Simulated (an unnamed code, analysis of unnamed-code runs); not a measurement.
**H centre (neutral interstitial F) in CaF2: hyperfine coupling against experiment**

How near does this set-up come to the measured hyperfine coupling? Subject: H centre (neutral interstitial F) in CaF2. Set-up: HSE06, 96-site cell, PBE lattice, 420 eV, k: the zone centre alone, relaxed with the hybrid. The model is a cell of 96 host atoms with 1 F put in. The isotropic coupling follows from the spin density at the nucleus, the nuclear g-factor and the total spin. Exact exchange opens the gap, stiffens bonds and lessens the self-interaction error, at many times the cost.

Measured beforehand: 19F on the interstitial side, contact part, printed as 230 G: 644.6 MHz, by EPR (spin resonance) (quoted in “Geometry and charge distribution of H centres in the fluorite structure”, 1981, S Parker, K S Song, C R A Catlow and A M Stoneham, quoting earlier work (1974)). 19F on the lattice side, contact part, printed as 221 G: 619.4 MHz, by EPR (spin resonance) (quoted in “Geometry and charge distribution of H centres in the fluorite structure”, 1981, S Parker, K S Song, C R A Catlow and A M Stoneham, quoting earlier work (1974)). The runs below try to reproduce this.

Method: plane-wave PAW DFT, HSE06; relaxation of all atoms of a defect supercell, in the unnamed code.

In doubt: the hybrid run may have settled on a false gap or state (step 2), so the values of those runs are not to be relied on.

### 1. The starting structure

The cell holds 97 atoms: 32 Ca and 65 F. Its edges and angles: a = 11.021 Å, b = 11.021 Å, c = 11.021 Å, α = 90.0°, β = 90.0°, γ = 90.0°. It derives from CaF2 (space group Fm-3m). Nearest the centre at fractional (0.333, 0.333, 0.333): F97 at 0.81 Å, F12 at 1.16 Å, Ca50 at 2.25 Å, Ca27 at 2.25 Å, Ca16 at 2.25 Å, F6 at 2.38 Å, F7 at 2.38 Å, F8 at 2.38 Å.

The host's primitive cell comes from a first run (plane-wave PAW DFT, PBE; relaxation of the host's cell and atoms): vectors of 3.896, 3.896 and 3.896 Å. That is 13.94 Å³ an atom, 2.7 % over the diffraction cell's volume. The supercell is built on it.

### 2. Relaxation, charge 0

Every later number rests on the structure around the defect, so the atoms are relaxed at the host's lattice first.

Input file relax/input.yaml:

```yaml
relax:
  f_tol: 0.02
  max_steps: 80
  escape_saddle: false
crystal:
  lattice:
    - [11.02087307, 0.0, 0.0]
    - [0.0, 11.02087307, 0.0]
    - [0.0, 0.0, 11.02087307]
  atoms:
    - { symbol: Ca, position: [0.0, 0.0, 0.0] }
    - { symbol: Ca, position: [0.0, 0.25, 0.25] }
    - { symbol: Ca, position: [0.25, 0.0, 0.25] }
    - { symbol: Ca, position: [0.25, 0.25, 0.0] }
    - { symbol: F, position: [0.125, 0.125, 0.125] }
    - { symbol: F, position: [0.125, 0.375, 0.375] }
    - { symbol: F, position: [0.375, 0.125, 0.375] }
    - { symbol: F, position: [0.375, 0.375, 0.125] }
    - { symbol: F, position: [0.125, 0.125, 0.375] }
    - { symbol: F, position: [0.125, 0.375, 0.125] }
    - { symbol: F, position: [0.375, 0.125, 0.125] }
    - { symbol: F, position: [0.39333793, 0.39333793, 0.39333793] }
[... 3 atom lines left out ...]
    - { symbol: Ca, position: [0.25, 0.25, 0.5] }
    - { symbol: F, position: [0.125, 0.125, 0.625] }
[... 2 atom lines left out ...]
    - { symbol: F, position: [0.375, 0.375, 0.625] }
[... 1 atom line left out ...]
    - { symbol: F, position: [0.125, 0.375, 0.625] }
    - { symbol: F, position: [0.375, 0.125, 0.625] }
    - { symbol: F, position: [0.375, 0.375, 0.875] }
[... 2 atom lines left out ...]
    - { symbol: Ca, position: [0.25, 0.5, 0.25] }
[... 1 atom line left out ...]
    - { symbol: F, position: [0.125, 0.625, 0.125] }
[... 1 atom line left out ...]
    - { symbol: F, position: [0.375, 0.625, 0.375] }
[... 1 atom line left out ...]
    - { symbol: F, position: [0.125, 0.625, 0.375] }
[... 1 atom line left out ...]
    - { symbol: F, position: [0.375, 0.625, 0.125] }
    - { symbol: F, position: [0.375, 0.875, 0.375] }
    - { symbol: Ca, position: [0.0, 0.5, 0.5] }
[... 1 atom line left out ...]
    - { symbol: Ca, position: [0.25, 0.5, 0.75] }
    - { symbol: Ca, position: [0.25, 0.75, 0.5] }
    - { symbol: F, position: [0.125, 0.625, 0.625] }
[... 5 atom lines left out ...]
    - { symbol: F, position: [0.375, 0.625, 0.625] }
[... 2 atom lines left out ...]
    - { symbol: Ca, position: [0.5, 0.25, 0.25] }
[... 2 atom lines left out ...]
    - { symbol: F, position: [0.625, 0.125, 0.125] }
    - { symbol: F, position: [0.625, 0.375, 0.375] }
[... 2 atom lines left out ...]
    - { symbol: F, position: [0.625, 0.125, 0.375] }
    - { symbol: F, position: [0.625, 0.375, 0.125] }
[... 1 atom line left out ...]
    - { symbol: F, position: [0.875, 0.375, 0.375] }
    - { symbol: Ca, position: [0.5, 0.0, 0.5] }
    - { symbol: Ca, position: [0.5, 0.25, 0.75] }
[... 1 atom line left out ...]
    - { symbol: Ca, position: [0.75, 0.25, 0.5] }
[... 5 atom lines left out ...]
    - { symbol: F, position: [0.625, 0.375, 0.625] }
[... 2 atom lines left out ...]
    - { symbol: Ca, position: [0.5, 0.5, 0.0] }
    - { symbol: Ca, position: [0.5, 0.75, 0.25] }
    - { symbol: Ca, position: [0.75, 0.5, 0.25] }
[... 1 atom line left out ...]
    - { symbol: F, position: [0.625, 0.625, 0.125] }
[... 3 atom lines left out ...]
    - { symbol: F, position: [0.625, 0.625, 0.375] }
[... 3 atom lines left out ...]
    - { symbol: Ca, position: [0.5, 0.5, 0.5] }
[... 11 atom lines left out ...]
    - { symbol: F, position: [0.290438, 0.290438, 0.290438] }
basis:
  ecutwfc: 420
  xc_grid: 2
hamiltonian:
  xc: hse06
kpoints:
  mp_grid: { grid: [1, 1, 1] }
magnetization:
  spin_polarized: true
  initial_magnetization: 1
  spin_locking: { lock_magnetization: hard }
scf:
  occupations: { method: fermi_dirac, width: 0.01 }
  max_iter: 120
output:
  forces: true
checkpoint:
  write: "../relax.run"
  compress: false
  write_wavefunctions: true
  write_every: 100000
```

Command:

```console
> dft run input.yaml --threads 32 --pin off --max-ram 131891MiB --backend cuda --events-out ev --progress --plain --runs-dir out
```

Numbers of over 12 decimals in the logs are rounded to 6 here.

What it wrote:

```text
[...]
Engine: dft, aarch64-unknown-linux-gnu
[...]
Pseudopotential: Ca, paw, valence charge 10, recommended cutoff 420 eV (normal), Ca.paw
Pseudopotential: F, paw, valence charge 7, recommended cutoff 420 eV (normal), F.paw
Functional definition: HSE06
[...]
Crystal: 97 atoms, lattice volume = 1338.591 Å³
Basis set: ecut = 420 eV, 26145 PW (Γ), exchange–correlation on 150×150×150 points (8 copies of the dense FFT grid, shifted against one another)
Bands: 485, of which v1, the nominal top of the filled ones, is band 388 counted from 1 (387 counted from 0)
[...]
Space group: R3m (ITA 160), of the structure as read, at distance tolerance 1.1e-4 Å
[...]
k-points: 1
[...]
Functional: x = pbe(κ = 0.804, μ = 0.219515), c = pbe(β = 0.066725), warm-up for x = pbe(κ = 0.804, μ = 0.219515) + 0.25 (exact − pbe) at short range (hse, ω = 0.2078698 [...]
[...]
relax step   7: F+E_penalty+E_count = -110895.67502783 eV  Δ(F+E_penalty+E_count) = -6.754e-3 eV  max|allowed force component| = 1.277e-2 eV/Å  Δτ_max = 0.0257 Å  (16 SCF iters, accepted)
hybrid SCF converged: 3 outer / 16 inner (+0 warm-up), last move |dexx| = 3.12e-9 eV, tail = 1.57e-8 eV
Magnetization: 1.0000 μB (388.0000 up, 387.0000 down)
Absolute magnetization: 1.1381 μB (∫|ρ↑−ρ↓|, with the PAW one-centre terms)
[...]
Free energy (F): -110895.675028 eV
[...]
Fermi energy:    3.211097 (↑ 6.159101, ↓ 3.208272) eV
--- Per-component energies (eV) ---
[...]
--- Forces (eV/Å), atoms counted from 1 ---
[...]
--- Band table (eV) ---
[...]
--- Relaxed structure (7 steps of the walk, 6 accepted, 0 SCFs on fresh bases) ---
[...]
```

Wall time 68 s (1 × NVIDIA GB200 with 32 threads of Arm Neoverse V2, shared host); peak memory 2.5 GiB; 2.7 min of CPU time.

Relaxation path:

```tsv
step	energy less that of the first step (eV)	largest force component (eV/Å)
1	0.0000	1.5452
2	-0.5142	0.7935
3	-0.6299	0.8654
4	-0.7600	0.3601
5	-0.8048	0.0903
6	-0.7766	0.2199
7	-0.8116	0.0128
```

Relaxation step 6 was tried and not accepted.

The atoms that moved most (Å):

```tsv
atom	dx	dy	dz	length
F12	-0.236	-0.236	-0.236	0.409
F97	-0.207	-0.207	-0.207	0.359
F6	-0.135	0.082	0.082	0.177
F7	0.082	-0.135	0.082	0.177
F8	0.082	0.082	-0.135	0.177
Ca85	0.054	0.054	0.054	0.093
F31	0.009	-0.091	0.009	0.092
F20	0.009	0.009	-0.091	0.092
```

Neighbours of F97 at the end:

```tsv
atom	distance (Å)
F12	1.914
F6	2.459
F7	2.459
F8	2.459
Ca16	2.569
Ca50	2.569
Ca27	2.569
F11	2.620
F10	2.620
F9	2.620
```

This step gave:

- free energy: -110895.6750 eV
- total moment: 1 μB
- integral of the absolute spin density: 1.138 μB
- spin contamination: 0.005472

The relaxation ends 8.4 meV an atom lower, with a largest force component of 0.013 eV/Å.

### 3. Contact spin densities

The relaxed structure is kept, and the final numbers are taken at the final level and k-points.

This step: plane-wave PAW DFT, HSE06; single point of a defect supercell.

Input file point/input.yaml:

```yaml
crystal:
  lattice:
    - [11.02087307, 0.0, 0.0]
    - [0.0, 11.02087307, 0.0]
    - [0.0, 0.0, 11.02087307]
  atoms:
    - { symbol: Ca, position: [0.001736414, 0.001736414, 0.001736414] }
    - { symbol: Ca, position: [0.000629643, 0.252221387, 0.252221387] }
[... 3 atom lines left out ...]
    - { symbol: F, position: [0.112767388, 0.38240614, 0.38240614] }
    - { symbol: F, position: [0.38240614, 0.112767388, 0.38240614] }
    - { symbol: F, position: [0.38240614, 0.38240614, 0.112767388] }
[... 3 atom lines left out ...]
    - { symbol: F, position: [0.371890388, 0.371890388, 0.371890388] }
[... 3 atom lines left out ...]
    - { symbol: Ca, position: [0.245113462, 0.245113462, 0.501709681] }
[... 3 atom lines left out ...]
    - { symbol: F, position: [0.375860689, 0.375860689, 0.616776793] }
[... 6 atom lines left out ...]
    - { symbol: Ca, position: [0.245113462, 0.501709681, 0.245113462] }
[... 3 atom lines left out ...]
    - { symbol: F, position: [0.375860689, 0.616776793, 0.375860689] }
[... 18 atom lines left out ...]
    - { symbol: Ca, position: [0.501709681, 0.245113462, 0.245113462] }
[... 3 atom lines left out ...]
    - { symbol: F, position: [0.616776793, 0.375860689, 0.375860689] }
[... 30 atom lines left out ...]
    - { symbol: Ca, position: [0.504875143, 0.504875143, 0.504875143] }
[... 11 atom lines left out ...]
    - { symbol: F, position: [0.271642878, 0.271642878, 0.271642878] }
basis:
  ecutwfc: 420
  xc_grid: 2
hamiltonian:
  xc: hse06
kpoints:
  mp_grid: { grid: [1, 1, 1] }
magnetization:
  spin_polarized: true
  initial_magnetization: 1
  spin_locking: { lock_magnetization: hard }
scf:
  occupations: { method: fermi_dirac, width: 0.01 }
  max_iter: 120
output:
  forces: true
  efg: {}
  eigenvalues: true
checkpoint:
  read: "../relax.run"
```

What it wrote:

```text
[...]
Crystal: 97 atoms, lattice volume = 1338.591 Å³
Basis set: ecut = 420 eV, 26145 PW (Γ), exchange–correlation on 150×150×150 points (8 copies of the dense FFT grid, shifted against one another)
Bands: 485, of which v1, the nominal top of the filled ones, is band 388 counted from 1 (387 counted from 0)
[...]
k-points: 1
[...]
hybrid outer 2: dexx = +7.003e-11 eV, tail = 5.73e-11 eV, Δε = 5.65e-6 eV (about 5.65e-6 eV left of the loop's levels), ΔF = 2.77e-5 eV/Å (tail 1.86e-4)
[...]
Magnetization: 1.0000 μB (388.0000 up, 387.0000 down)
Absolute magnetization: 1.1381 μB (∫|ρ↑−ρ↓|, with the PAW one-centre terms)
[...]
Free energy (F): -110895.675028 eV
[...]
Fermi energy:    3.211104 (↑ 6.159101, ↓ 3.208279) eV
[...]
--- Forces (eV/Å), atoms counted from 1 ---
[...]
--- PAW observables at the nuclei: V_zz in 10²¹ V/m², potentials from the cell's mean, atoms counted from 1 ---
[...]
--- Band table (eV) ---
[...]
```

Elapsed: 11 s, on 1 × NVIDIA GB200 with 32 threads; peak memory 2.6 GiB.

Numbers from this step:

```yaml
free_energy: -110895.6750 eV
total_moment: 1 μB
integral_of_the_absolute_spin_density: 1.138 μB
spin_contamination: 0.005472
```

The largest moments in the atoms' spheres: F97 0.60, F12 0.34, F5 0.01, F9 0.00, F11 0.00, F10 0.00 μB.

Isotropic hyperfine couplings from the contact spin densities (Fermi contact term with core polarisation, no dipolar part), the largest:

```tsv
atom	isotope	distance from the centre (Å)	contact spin density (e/Å³)	A (MHz)
F12	19F	0.75	0.910	567.6
F97	19F	1.17	0.673	419.6
F5	19F	3.92	0.0290	18.1
F6	19F	2.54	-0.0152	-9.5
F7	19F	2.54	-0.0152	-9.5
F8	19F	2.54	-0.0152	-9.5
F20	19F	3.20	0.00696	4.3
F31	19F	3.20	0.00696	4.3
F54	19F	3.20	0.00696	4.3
F9	19F	3.33	0.00597	3.7
```

### 4. Results

- 19F on the interstitial side, contact part: 419.6 MHz
- 19F on the lattice side, contact part: 567.6 MHz
- integral of the absolute spin density: 1.14 μB
- time of the whole chain: 82 s on 32 threads and a graphics card

19F on the interstitial side, contact part: computed 419.6 MHz, measured 644.6 MHz; 225.0 MHz (35 %) below the measurement. 19F on the lattice side, contact part: computed 567.6 MHz, measured 619.4 MHz; 51.8 MHz (8 %) below the measurement. Only the isotropic (Fermi contact) part is computed, with core polarisation; no vibrational averaging. Limits: the zone centre alone is a coarse sampling for this cell.

[Logs are printed without paths, hosts, clocks, repeated set-up lines and the standing remarks that a program may print on its own settings, such as how far it seeks lower states.]

[Hosts, paths, dates, database ids (printed as entryN), source tags and the programs' standing remarks are cut or masked in the printed files.]

[For some hosts the program warned that the k-mesh of the response run may be too coarse for force constants and the static dielectric constant; such warnings are not shown here.]
